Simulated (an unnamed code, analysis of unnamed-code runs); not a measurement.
# TaAlO4 (C2/m): the host for defect calculations, part 3 of 3

Aim: the runs on the perfect crystal TaAlO4 (C2/m) that a defect calculation needs first.

unnamed code; plane-wave PAW DFT, LDA; single point of the host's primitive cell on a dense mesh (the session's first sound run).

So far: Starting point; Primitive cell on a dense mesh; Self-consistent run; Defect free supercell relaxed from its symmetric sites.

## Step 5: Defect free supercell relaxed from displaced atoms

This step: plane-wave PAW DFT, LDA; relaxation of the defect-free supercell from random displacements, a test of the host's stability (unnamed code).

Contents of pristine.rattled/input.yaml:

```yaml
crystal:
  lattice:
    - [0.0, -11.2497219756, 0.0]
    - [-12.0517728624, 3.7499073252, -0.0020329923]
    - [3.9027782187, 0.0, -12.1971294045]
  atoms:
    - { symbol: Ta, position: [0.2980209542, 0.3940628625, 0.3840099074] }
    - { symbol: Ta, position: [0.0353123792, 0.1059371375, 0.1159900926] }
    - { symbol: Al, position: [0.2663918285, 0.2991754854, 0.0895154761] }
    - { symbol: Al, position: [0.0669415049, 0.2008245146, 0.4104845239] }
    - { symbol: O, position: [0.119316348, 0.357949044, 0.3990185498] }
    - { symbol: O, position: [0.2140169853, 0.142050956, 0.1009814502] }
    - { symbol: O, position: [0.3140600097, 0.4421800292, 0.0669898397] }
    - { symbol: O, position: [0.0192733236, 0.0578199708, 0.4330101603] }
    - { symbol: O, position: [0.0471194971, 0.1413584912, 0.2631543606] }
    - { symbol: O, position: [0.2862138363, 0.3586415088, 0.2368456394] }
    - { symbol: O, position: [0.087542348, 0.262627044, 0.0710823108] }
    - { symbol: O, position: [0.2457909853, 0.237372956, 0.4289176892] }
    - { symbol: Ta, position: [0.2980209542, 0.3940628625, 0.8840099074] }
    - { symbol: Ta, position: [0.0353123792, 0.1059371375, 0.6159900926] }
    - { symbol: Al, position: [0.2663918285, 0.2991754854, 0.5895154761] }
    - { symbol: Al, position: [0.0669415049, 0.2008245146, 0.9104845239] }
    - { symbol: O, position: [0.119316348, 0.357949044, 0.8990185498] }
    - { symbol: O, position: [0.2140169853, 0.142050956, 0.6009814502] }
    - { symbol: O, position: [0.3140600097, 0.4421800292, 0.5669898397] }
    - { symbol: O, position: [0.0192733236, 0.0578199708, 0.9330101603] }
    - { symbol: O, position: [0.0471194971, 0.1413584912, 0.7631543606] }
    - { symbol: O, position: [0.2862138363, 0.3586415088, 0.7368456394] }
    - { symbol: O, position: [0.087542348, 0.262627044, 0.5710823109] }
    - { symbol: O, position: [0.2457909853, 0.237372956, 0.9289176892] }
    - { symbol: Ta, position: [0.2980209542, 0.8940628625, 0.3840099074] }
    - { symbol: Ta, position: [0.0353123792, 0.6059371375, 0.1159900926] }
    - { symbol: Al, position: [0.2663918285, 0.7991754853, 0.0895154761] }
    - { symbol: Al, position: [0.0669415049, 0.7008245147, 0.4104845239] }
    - { symbol: O, position: [0.119316348, 0.857949044, 0.3990185498] }
    - { symbol: O, position: [0.2140169853, 0.642050956, 0.1009814502] }
[... 108 atom lines left out ...]
    - { symbol: O, position: [0.9807266764, 0.9421800292, 0.5669898397] }
    - { symbol: O, position: [0.6859399903, 0.5578199708, 0.9330101603] }
    - { symbol: O, position: [0.7137861637, 0.6413584912, 0.7631543606] }
    - { symbol: O, position: [0.9528805029, 0.8586415088, 0.7368456394] }
    - { symbol: O, position: [0.7542090147, 0.762627044, 0.5710823109] }
    - { symbol: O, position: [0.912457652, 0.737372956, 0.9289176892] }
basis:
  ecutwfc: 420
  xc_grid: 2
hamiltonian:
  xc: lda
kpoints:
  mp_grid: { grid: [1, 1, 1] }
scf:
  occupations: { method: fermi_dirac, width: 0.01 }
  max_iter: 80
output:
  forces: true
relax:
  f_tol: 0.01
  max_steps: 120
  random_displacement: { amplitude: 0.08, seed: 57 }
checkpoint:
  write: "../pristine.rattled.run"
  compress: false
  write_wavefunctions: false
  write_every: 100000
```

Started as:

```sh
$ dft run input.yaml --threads 4 --pin off --max-ram 15073MiB --backend cpu --events-out ev --progress --plain --runs-dir out
```

Numbers of over 12 decimals in the logs are rounded to 6 here.

Output:

```text
[...]
Crystal: 144 atoms, lattice volume = 1653.765 Å³
Basis set: ecut = 420 eV, 32329 PW (Γ), exchange–correlation on 160×180×180 points (8 copies of the dense FFT grid, shifted against one another)
Bands: 624, of which v1, the nominal top of the filled ones, is band 480 counted from 1 (479 counted from 0)
Symmetry: 1 space group operations
k-points: 1
[...]
SCF iter   1: F=—  HF=-298181.004874 eV  |F-HF|=—  |Δ(HF+E_count)|=         —  Δρ=1.83e-2  dr2=5.32e0  ethr=1.77e-3  ⟨swp⟩=6.0  Hψ=2421  notcnv=0  defer=122
[...]
SCF iter   9: F=-298179.700182 eV  HF=-298179.700183 eV  |F-HF|=1.20e-7  |Δ(HF+E_count)|=   6.53e-7  Δρ=9.38e-6  dr2=1.56e-6  ethr=2.60e-10  ⟨swp⟩=2.0  Hψ=1921  notcnv=0
SCF 1 converged in 9 iterations: F = -298179.700182 eV  dr2 = 1.56e-6
[...]
relax step   1: F+E_penalty+E_count = -298179.70018249 eV  Δ(F+E_penalty+E_count) = +0.000e0 eV  max|allowed force component| = 6.601e0 eV/Å  Δτ_max = 0.0000 Å  (9 SCF iters, dr2 threshold 2.50e-6 eV, accepted)
[...]
relax step   2: F+E_penalty+E_count = -298188.05742858 eV  Δ(F+E_penalty+E_count) = -8.357e0 eV  max|allowed force component| = 1.726e0 eV/Å  Δτ_max = 0.1047 Å  (7 SCF iters, dr2 threshold 1.00e-4 eV, accepted)
relax step   3: F+E_penalty+E_count = -298189.95619524 eV  Δ(F+E_penalty+E_count) = -1.899e0 eV  max|allowed force component| = 9.106e-2 eV/Å  Δτ_max = 0.0955 Å  (7 SCF iters, dr2 threshold 1.00e-4 eV, accepted)
relax step   4: F+E_penalty+E_count = -298189.96979507 eV  Δ(F+E_penalty+E_count) = -1.360e-2 eV  max|allowed force component| = 1.573e-2 eV/Å  Δτ_max = 0.0172 Å  (7 SCF iters, dr2 threshold 5.18e-7 eV, accepted)
SCF iter   1: F=—  HF=-298189.968500 eV  |F-HF|=—  |Δ(HF+E_count)|=         —  Δρ=1.35e-4  dr2=1.75e-4  ethr=1.92e-7  ⟨swp⟩=2.0  Hψ=1114  notcnv=0  defer=139
[...]
SCF iter   6: F=-298189.969945 eV  HF=-298189.969945 eV  |F-HF|=3.32e-9  |Δ(HF+E_count)|=   3.47e-8  Δρ=9.51e-7  dr2=1.51e-8  ethr=1.04e-11  ⟨swp⟩=4.0  Hψ=1690  notcnv=0
SCF 5 converged in 6 iterations: F = -298189.969945 eV  dr2 = 1.51e-8
relax step   5: F+E_penalty+E_count = -298189.96994490 eV  Δ(F+E_penalty+E_count) = -1.498e-4 eV  max|allowed force component| = 1.477e-3 eV/Å  Δτ_max = 0.0021 Å  (6 SCF iters, accepted)
SCF converged after 6 iterations
Free energy (F): -298189.969945 eV
[...]
Internal energy: -298189.969945 eV  (E = F + TS)
E sigma→0 (E₀):  -298189.969945 eV
Fermi energy:    8.680713 eV
[...]
--- Forces (eV/Å), atoms counted from 1 ---
  atom   1  Ta     0.00009313    -0.00019001     0.00016081
  atom   2  Ta    -0.00002265     0.00040339    -0.00089808
  atom   3  Al     0.00023279    -0.00023544    -0.00111310
  atom   4  Al    -0.00066121    -0.00009909     0.00087919
  atom   5  O      0.00019176     0.00015966    -0.00015651
  atom   6  O     -0.00012326    -0.00005125    -0.00006417
  atom   7  O      0.00034936     0.00013020     0.00012473
  atom   8  O     -0.00005848     0.00025482    -0.00031015
  atom   9  O      0.00001492     0.00023791     0.00005364
  atom  10  O     -0.00028684    -0.00000759     0.00012431
  atom  11  O     -0.00038813    -0.00000796     0.00055759
  atom  12  O      0.00069253    -0.00013374    -0.00072978
  atom  13  Ta     0.00032761    -0.00023600     0.00076672
  atom  14  Ta    -0.00025415    -0.00001814    -0.00048305
  atom  15  Al     0.00029564     0.00022283    -0.00053978
  atom  16  Al     0.00040049    -0.00023481     0.00051300
  atom  17  O     -0.00009225     0.00009283     0.00009798
  atom  18  O     -0.00016010     0.00033425    -0.00001521
  atom  19  O     -0.00004523    -0.00005636    -0.00023132
  atom  20  O     -0.00068865    -0.00002972    -0.00018446
  atom  21  O     -0.00003993    -0.00028570     0.00017508
  atom  22  O      0.00023184    -0.00007730    -0.00056177
  atom  23  O      0.00012191     0.00063787     0.00047080
  atom  24  O     -0.00032438    -0.00015665    -0.00045278
  atom  25  Ta     0.00056560    -0.00071717     0.00082885
  atom  26  Ta    -0.00061105    -0.00000406    -0.00054525
  atom  27  Al     0.00005035    -0.00037503    -0.00046666
  atom  28  Al     0.00036609    -0.00003214     0.00129480
  atom  29  O     -0.00033930     0.00073613    -0.00024222
  atom  30  O      0.00025665     0.00061574     0.00043758
  atom  31  O     -0.00007731    -0.00028033     0.00042186
  atom  32  O     -0.00016932     0.00012688    -0.00007452
  atom  33  O      0.00005029     0.00012032    -0.00055650
  atom  34  O     -0.00022783    -0.00001229    -0.00065101
  atom  35  O     -0.00020883    -0.00006498     0.00041978
  atom  36  O     -0.00012802     0.00021430    -0.00007875
  atom  37  Ta     0.00062943     0.00001121     0.00081738
  atom  38  Ta    -0.00006586     0.00012372    -0.00052372
  atom  39  Al     0.00069157    -0.00025670    -0.00065287
  atom  40  Al    -0.00033988    -0.00049286     0.00013463
[...]
atom 133  Ta     0.00056604     0.00055591     0.00116690
  atom 134  Ta    -0.00013455     0.00039468    -0.00090787
  atom 135  Al     0.00036556     0.00047624    -0.00035821
  atom 136  Al    -0.00036753     0.00016923     0.00029172
  atom 137  O     -0.00024242    -0.00027975    -0.00008091
  atom 138  O     -0.00004594    -0.00094560     0.00004440
  atom 139  O     -0.00001229     0.00004916    -0.00025599
  atom 140  O      0.00056176    -0.00009198    -0.00008826
  atom 141  O      0.00023296    -0.00010002     0.00045092
  atom 142  O      0.00028102    -0.00028470     0.00035796
  atom 143  O     -0.00062738    -0.00007981     0.00013378
  atom 144  O      0.00030014    -0.00047900    -0.00007735
  max |Σ_I F_I| component: 8.74e-6 eV/Å
--- Relaxed structure (5 steps of the walk, 5 accepted, 0 SCFs on fresh bases) ---
  F+E_penalty+E_count = -298189.96994490 eV   max|allowed force component| = 1.477e-3 eV/Å
  atoms:
    - { symbol: Ta, position: [0.298280, 0.394047, 0.383940] }
    - { symbol: Ta, position: [0.035653, 0.106186, 0.115746] }
    - { symbol: Al, position: [0.266698, 0.299344, 0.089433] }
    - { symbol: Al, position: [0.067236, 0.200889, 0.410253] }
    - { symbol: O, position: [0.119755, 0.358464, 0.398557] }
    - { symbol: O, position: [0.214178, 0.141767, 0.101130] }
    - { symbol: O, position: [0.314358, 0.442375, 0.066845] }
    - { symbol: O, position: [0.019579, 0.057861, 0.432840] }
    - { symbol: O, position: [0.047517, 0.141738, 0.262997] }
    - { symbol: O, position: [0.286420, 0.358490, 0.236689] }
    - { symbol: O, position: [0.087863, 0.262802, 0.070731] }
    - { symbol: O, position: [0.246072, 0.237434, 0.428959] }
    - { symbol: Ta, position: [0.298266, 0.394057, 0.883945] }
    - { symbol: Ta, position: [0.035671, 0.106185, 0.615748] }
    - { symbol: Al, position: [0.266722, 0.299345, 0.589439] }
    - { symbol: Al, position: [0.067216, 0.200895, 0.910253] }
    - { symbol: O, position: [0.119740, 0.358467, 0.898561] }
    - { symbol: O, position: [0.214199, 0.141767, 0.601139] }
    - { symbol: O, position: [0.314371, 0.442370, 0.566844] }
    - { symbol: O, position: [0.019554, 0.057864, 0.932844] }
    - { symbol: O, position: [0.047507, 0.141738, 0.762998] }
    - { symbol: O, position: [0.286421, 0.358502, 0.736693] }
    - { symbol: O, position: [0.087884, 0.262800, 0.570732] }
    - { symbol: O, position: [0.246054, 0.237431, 0.928958] }
    - { symbol: Ta, position: [0.298265, 0.894047, 0.383945] }
    - { symbol: Ta, position: [0.035641, 0.606186, 0.115750] }
    - { symbol: Al, position: [0.266684, 0.799344, 0.089440] }
    - { symbol: Al, position: [0.067219, 0.700892, 0.410258] }
    - { symbol: O, position: [0.119740, 0.858459, 0.398557] }
    - { symbol: O, position: [0.214171, 0.641776, 0.101138] }
    - { symbol: O, position: [0.314342, 0.942375, 0.066858] }
    - { symbol: O, position: [0.019563, 0.557861, 0.432845] }
    - { symbol: O, position: [0.047501, 0.641738, 0.262999] }
    - { symbol: O, position: [0.286403, 0.858493, 0.236695] }
    - { symbol: O, position: [0.087848, 0.762801, 0.070733] }
    - { symbol: O, position: [0.246056, 0.737431, 0.428966] }
    - { symbol: Ta, position: [0.298255, 0.894054, 0.883950] }
    - { symbol: Ta, position: [0.035652, 0.606182, 0.615749] }
    - { symbol: Al, position: [0.266701, 0.799340, 0.589442] }
    - { symbol: Al, position: [0.067202, 0.700893, 0.910254] }
    - { symbol: O, position: [0.119728, 0.858472, 0.898565] }
    - { symbol: O, position: [0.214175, 0.641762, 0.601136] }
    - { symbol: O, position: [0.314370, 0.942367, 0.566855] }
    - { symbol: O, position: [0.019548, 0.557866, 0.932844] }
    - { symbol: O, position: [0.047501, 0.641745, 0.763001] }
    - { symbol: O, position: [0.286409, 0.858492, 0.736699] }
    - { symbol: O, position: [0.087863, 0.762799, 0.570735] }
    - { symbol: O, position: [0.246043, 0.737439, 0.928964] }
    - { symbol: Ta, position: [0.631614, 0.394048, 0.383949] }
    - { symbol: Ta, position: [0.368984, 0.106185, 0.115751] }
    - { symbol: Al, position: [0.600027, 0.299339, 0.089442] }
    - { symbol: Al, position: [0.400566, 0.200889, 0.410256] }
    - { symbol: O, position: [0.453087, 0.358461, 0.398558] }
    - { symbol: O, position: [0.547517, 0.141771, 0.101143] }
    - { symbol: O, position: [0.647684, 0.442372, 0.066856] }
    - { symbol: O, position: [0.352904, 0.057858, 0.432843] }
    - { symbol: O, position: [0.380851, 0.141742, 0.263001] }
    - { symbol: O, position: [0.619751, 0.358489, 0.236699] }
    - { symbol: O, position: [0.421193, 0.262799, 0.070731] }
    - { symbol: O, position: [0.579407, 0.237438, 0.428966] }
    - { symbol: Ta, position: [0.631596, 0.394048, 0.883948] }
    - { symbol: Ta, position: [0.369003, 0.106178, 0.615748] }
    - { symbol: Al, position: [0.600053, 0.299339, 0.589440] }
    - { symbol: Al, position: [0.400549, 0.200892, 0.910253] }
[...]
- { symbol: Ta, position: [0.631600, 0.894047, 0.383939] }
    - { symbol: Ta, position: [0.368975, 0.606187, 0.115747] }
    - { symbol: Al, position: [0.600018, 0.799343, 0.089433] }
    - { symbol: Al, position: [0.400549, 0.700889, 0.410249] }
[...]
- { symbol: Ta, position: [0.631587, 0.894054, 0.883945] }
    - { symbol: Ta, position: [0.368988, 0.606181, 0.615740] }
    - { symbol: Al, position: [0.600037, 0.799345, 0.589438] }
    - { symbol: Al, position: [0.400537, 0.700895, 0.910250] }
[...]
- { symbol: Ta, position: [0.964947, 0.394049, 0.383947] }
    - { symbol: Ta, position: [0.702323, 0.106187, 0.115748] }
    - { symbol: Al, position: [0.933368, 0.299346, 0.089441] }
    - { symbol: Al, position: [0.733908, 0.200888, 0.410253] }
[...]
- { symbol: Ta, position: [0.964933, 0.394054, 0.883948] }
    - { symbol: Ta, position: [0.702338, 0.106182, 0.615745] }
    - { symbol: Al, position: [0.933389, 0.299341, 0.589441] }
    - { symbol: Al, position: [0.733885, 0.200897, 0.910254] }
[...]
- { symbol: Ta, position: [0.964935, 0.894050, 0.383945] }
    - { symbol: Ta, position: [0.702306, 0.606183, 0.115748] }
    - { symbol: Al, position: [0.933356, 0.799345, 0.089440] }
    - { symbol: Al, position: [0.733889, 0.700894, 0.410257] }
[...]
- { symbol: O, position: [0.714166, 0.641738, 0.262998] }
    - { symbol: O, position: [0.953071, 0.858495, 0.236694] }
    - { symbol: O, position: [0.754514, 0.762797, 0.070730] }
    - { symbol: O, position: [0.912724, 0.737435, 0.428965] }
    - { symbol: Ta, position: [0.964921, 0.894055, 0.883951] }
    - { symbol: Ta, position: [0.702321, 0.606183, 0.615747] }
    - { symbol: Al, position: [0.933371, 0.799348, 0.589446] }
    - { symbol: Al, position: [0.733872, 0.700890, 0.910252] }
    - { symbol: O, position: [0.786391, 0.858463, 0.898555] }
    - { symbol: O, position: [0.880847, 0.641775, 0.601138] }
    - { symbol: O, position: [0.981030, 0.942373, 0.566847] }
    - { symbol: O, position: [0.686215, 0.557860, 0.932841] }
    - { symbol: O, position: [0.714169, 0.641742, 0.762999] }
    - { symbol: O, position: [0.953073, 0.858510, 0.736700] }
    - { symbol: O, position: [0.754529, 0.762801, 0.570731] }
    - { symbol: O, position: [0.912711, 0.737437, 0.928966] }
```

It took 2.1 min on 4 threads of Arm Neoverse V1, shared host; peak memory 2.6 GiB; 8.3 min of CPU time.

Step by step:

| step | energy less that of the first step (eV) | largest force component (eV/Å) |
| --- | --- | --- |
| 1 | 0.0000 | 6.6011 |
| 2 | -8.3572 | 1.7264 |
| 3 | -10.2560 | 0.0911 |
| 4 | -10.2696 | 0.0157 |
| 5 | -10.2698 | 0.0015 |

The relaxation ends 71 meV an atom lower than the displaced start, with a largest force component of 0.0015 eV/Å.

## Step 6: Results

```json
{"supercell relaxed in its symmetry less the displaced and relaxed one": "0.000 eV", "energy an atom at the zone centre alone less that on the dense mesh": "-0.001 eV"}
```

Step 5: The energy fell by 10.270 eV from the randomly displaced start; against the sites as typed, O42 ends farthest off, by 0.01 Å, once the mean shift is taken out. The displaced cell ends within 0.01 eV of the symmetric one relaxed in its symmetry, so no lower structure shows in this supercell. All at zero temperature.

[Logs are printed without paths, hosts, clocks, repeated set-up lines and the standing remarks that a program may print on its own settings, such as how far it seeks lower states.]

[Hosts, paths, dates, database ids (printed as entryN), source tags and the programs' standing remarks are cut or masked in the printed files.]

[Runs of the host that timed out are not shown.]

[For some hosts the program warned that the k-mesh of the response run may be too coarse for force constants and the static dielectric constant; such warnings are not always shown.]
